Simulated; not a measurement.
# Lattice dynamics of SrVO3 (Pm-3m), part 2 of 4

Wanted: phonon frequencies of SrVO3 (Pm-3m) and what follows from them.

DFT PBEsol, scalar-relativistic, plane waves, PAW; PAW set soft_1.

So far: The structure; Bringing the structure to rest. The relaxed cell has a = 3.811 Å (conventional setting).

## 3. Relaxing to small forces for the phonons

Phonons need a cell at rest on their own settings, so the relaxation is repeated with tight tolerances on forces and stress, using the mesh and the filling of the phonon run that follows.

input.yaml

```yaml
crystal:
  lattice:
    - [3.8111233187, 0.0, 0.0]
    - [0.0, 3.8111233187, 0.0]
    - [0.0, 0.0, 3.8111233187]
  atoms:
    - { symbol: Sr, position: [0.5, 0.5, 0.5] }
    - { symbol: V, position: [0.0, 0.0, 0.0], spin: 0.22 }
    - { symbol: O, position: [0.5, 0.0, 0.0] }
    - { symbol: O, position: [0.0, 0.5, 0.0] }
    - { symbol: O, position: [0.0, 0.0, 0.5] }
kpoints:
  mp_grid: { grid: [12, 12, 12] }
hamiltonian:
  xc: pbesol
  pseudopotentials: { kind: paw, paw: { folder: soft_1 }, xc_functional: pbe }
scf:
  occupations: { method: gaussian, width: 0.15 }
output:
  forces: true
  stress: true
  eigenvalues: true
  populations: true
magnetization:
  spin_polarized: true
relax:
  adjacent_minimum: "off"
  f_tol: 0.001
  max_steps: 60
  cell: { stress_tol: 0.01 }
```

Launch:

```sh
> dft run input.yaml --threads 4 --pin off --max-ram 10240MiB --backend cpu --events-out ev --progress --plain --runs-dir out
```

Numbers of over 12 decimals in the logs are rounded to 6 here.

Log:

```text
[...]
Crystal: 5 atoms, lattice volume = 55.355 Å³
Basis set: ecut = 420 eV, 1045 PW (Γ), exchange–correlation on 54×54×54 points (8 copies of the dense FFT grid, shifted against one another)
Bands: 26, of which v1, the nominal top of the filled ones, is band 21 counted from 1 (20 counted from 0)
Symmetry: 48 space group operations
[...]
- { symbol: O, position: [0.5, 0, 0] }
    - { symbol: O, position: [0, 0.5, 0] }
    - { symbol: O, position: [0, 0, 0.5] }
--- Löwdin populations: 5 sites ---
  site symbol       q [e]    m [muB]
     0     Sr      8.2565     0.0000
     1      V     11.8089    -0.0000
     2      O      6.8612    -0.0000
     3      O      6.8612    -0.0000
     4      O      6.8612    -0.0000
  spilling = 0.008559 (of n_electrons = 41.000000)
[key lines of the parts left out:]
SCF converged after 9 iterations
Magnetization: -0.0000 μB (20.5000 up, 20.5000 down)
Free energy (F): -8066.754985 eV
Fermi energy:    12.837161 eV
P = ⅓ Tr σ = -0.0036 GPa (-0.036 kbar)
```

Run time: 15 s. Hardware: 4 threads of Arm Neoverse V2, shared host; peak memory 0.55 GiB.

Little changed from the start: no atom moved by 0.005 Å and no cell edge by 0.1 %.

This step gave:

* pressure: -0.003570 GPa
* volume per atom: 11.06 Å³

The forces vanish by symmetry and the pressure is -0.004 GPa, within the tolerances set. The cell now holds 11.06 Å³/atom.

## 4. Zone-centre response

The zone centre comes first: it holds the modes that light can see, as far as symmetry allows. No field response is asked, since the mesh shows no gap.

input.yaml, the sections that differ from step 3:

```yaml
crystal:
  lattice:
    - [3.8102509099, 0.0, 0.0]
    - [0.0, 3.8102509099, 0.0]
    - [0.0, 0.0, 3.8102509099]
  atoms:
    - { symbol: Sr, position: [0.5, 0.5, 0.5] }
    - { symbol: V, position: [0.0, 0.0, 0.0] }
    - { symbol: O, position: [0.5, 0.0, 0.0] }
    - { symbol: O, position: [0.0, 0.5, 0.0] }
    - { symbol: O, position: [0.0, 0.0, 0.5] }
output:
  eigenvalues: true
phonons:
  method: dfpt
# kpoints, hamiltonian, scf: as in step 3
# magnetization: removed
# relax: removed
```

Log:

```text
zone centre: on kpoints.mp_grid the ground state, and the responses unless they are solved on pairs of k-points, stand on 343 of the mesh's 1728 k-points, reduced under 8 symmetry operations, with k and −k counted as one. Each operation leaves every solved displacement unchanged or reverses it
[...]
Crystal: 5 atoms, lattice volume = 55.317 Å³
Basis set: ecut = 420 eV, 1045 PW (Γ), exchange–correlation on 54×54×54 points (8 copies of the dense FFT grid, shifted against one another)
Bands: 26, of which v1, the nominal top of the filled ones, is band 21 counted from 1 (20 counted from 0)
Symmetry: 48 space group operations
k-points: 343 of 1728 (irreducible under 8 space group operations)
[...]
SCF iter   1: F=—  HF=-8067.010967 eV  |F-HF|=—  |Δ(HF+E_count)|=         —  Δρ=5.41e-2  dr2=1.32e0  ethr=3.10e-3  ⟨swp⟩=6.9  Hψ=44564  notcnv=0
[...]
SCF iter  11: F=-8066.754985 eV  HF=-8066.754985 eV  |F-HF|=2.73e-12  |Δ(HF+E_count)|=  1.44e-10  Δρ=1.44e-7  dr2=8.30e-12  ethr=1.00e-12  ⟨swp⟩=10.6  Hψ=57951  notcnv=0
[...]
SCF 1 converged in 11 iterations: F = -8066.754985 eV  dr2 = 8.30e-12
[...]
DFPT response loops at Γ: preconditioner auto → Kerker (q_TF=auto, 2.595 Å⁻¹) (partly filled bands, converged f_vac=0.000); β = 1.00, the filter's whole step (`scf.mixing.beta` (0.50) is not read by the response loops under this deck's `scf.mixing.preconditioner`; to damp them name `kerker` or `kerker_dos`, under which they read `scf.mixing.beta`, and type it under 1.00, their step now; both keys bind the ground state too); Broyden in place of MSR1
SCF converged after 11 iterations
Free energy (F): -8066.754985 eV
[...]
Internal energy: -8066.741842 eV  (E = F + TS)
E sigma→0 (E₀):  -8066.748413 eV
Entropy (-TS):   -0.013144 eV (-2.629 meV/atom)
Fermi energy:    12.837160 eV
[...]
--- Band table (eV; the first three rows and the last of 343) ---
  k-point 0: bands = [... 17 lower, 10.3371, 10.3371, 10.3371, 11.7988, 11.7988, 11.7988, 14.1978, 14.1978, ... 1 higher]
  k-point 1: bands = [... 17 lower, 10.0845, 10.2640, 10.2640, 11.8076, 12.0060, 12.0060, 14.2004, 14.4525, ... 1 higher]
  k-point 2: bands = [... 17 lower, 9.5246, 10.1391, 10.1391, 11.8316, 12.4663, 12.4663, 14.2063, 15.0212, ... 1 higher]
  k-point 342: bands = [... 17 lower, 10.6994, 10.6994, 10.6994, 14.4400, 14.4400, 14.4400, 18.0105, 18.0105, ... 1 higher]
--- Phonons (Γ-DFPT): 4 representative perturbations + reference, on 343 of 1728 k-points (Σ response iterations 12) ---
  k mesh reduced under 8 symmetry operations, with k and −k counted as one. Each operation leaves every solved displacement unchanged or reverses it
  ASR residual: 1.005e-4 → 0.000e0 eV/Å²; symmetrization residual: 2.957e-6 eV/Å²
  ASR residual per site (eV/Å²): 1.01e-4 1.89e-6 5.53e-5 5.53e-5 5.53e-5
  Γ frequencies (cm⁻¹): 0.00 0.00 0.00 161.29 161.29 161.29 339.41 339.41 339.41 361.13 361.13 361.13 573.51 573.51 573.51
  non-analytic LO–TO correction: not included (Born effective charges unavailable; polar crystals: no LO–TO splitting at Γ)
```

Wall time 55 s (4 threads); peak memory 1.7 GiB.

This step gave:

* sum-rule residual before enforcement: 1.01e-4 eV/Å²
* point group: m-3m
* highest optical mode at the zone centre (no LO-TO term): 573.5 cm⁻¹
* lowest optical zone-centre mode: 161.3 cm⁻¹

Patterns of degenerate modes are one choice out of their space. The modes at Γ (shares of kinetic energy by element, %):

```
mode  frequency (cm⁻¹)  symmetry  Sr %  V %  O %
   1               0.0  acoustic    47   27   26
   2               0.0  acoustic    47   27   26
   3               0.0  acoustic    47   27   26
   4             161.3       T1u    53   22   25
   5             161.3       T1u    53   22   25
   6             161.3       T1u    53   22   25
   7             339.4       T2u     0    0  100
   8             339.4       T2u     0    0  100
   9             339.4       T2u     0    0  100
  10             361.1       T1u     0   51   49
  11             361.1       T1u     0   51   49
  12             361.1       T1u     0   51   49
  13             573.5       T1u     0    0  100
  14             573.5       T1u     0    0  100
  15             573.5       T1u     0    0  100
```

Displacements in mode 4 (161.3 cm⁻¹), the largest set to 1:
```
Sr1  0.00 -0.05  1.00
V2   0.00  0.04 -0.84
O3   0.00  0.05 -0.95
O4   0.00  0.05 -0.95
O5   0.00  0.05 -0.90
```

Displacements in mode 14 (573.5 cm⁻¹), the largest set to 1:
```
Sr1  0.00  0.00  0.00
V2  -0.04  0.00  0.00
O3   1.00  0.00  0.00
O4  -0.43  0.00  0.00
O5  -0.43  0.00  0.00
```

Before it was imposed, the acoustic sum rule was missed by 1.0e-4 eV/Å². Small misses are needed for a sound result but don't prove that mesh and cutoff are converged. The lowest optical mode is real, 161 cm⁻¹.

(Part 2 of 4 ends here.)

[Logs are printed without paths, hosts, clocks, repeated set-up lines and the standing remarks that a program may print on its own settings, such as how far it seeks lower states.]

[Hosts, paths, dates, database ids (printed as entryN), source tags and the programs' standing remarks are cut or masked in the printed files.]
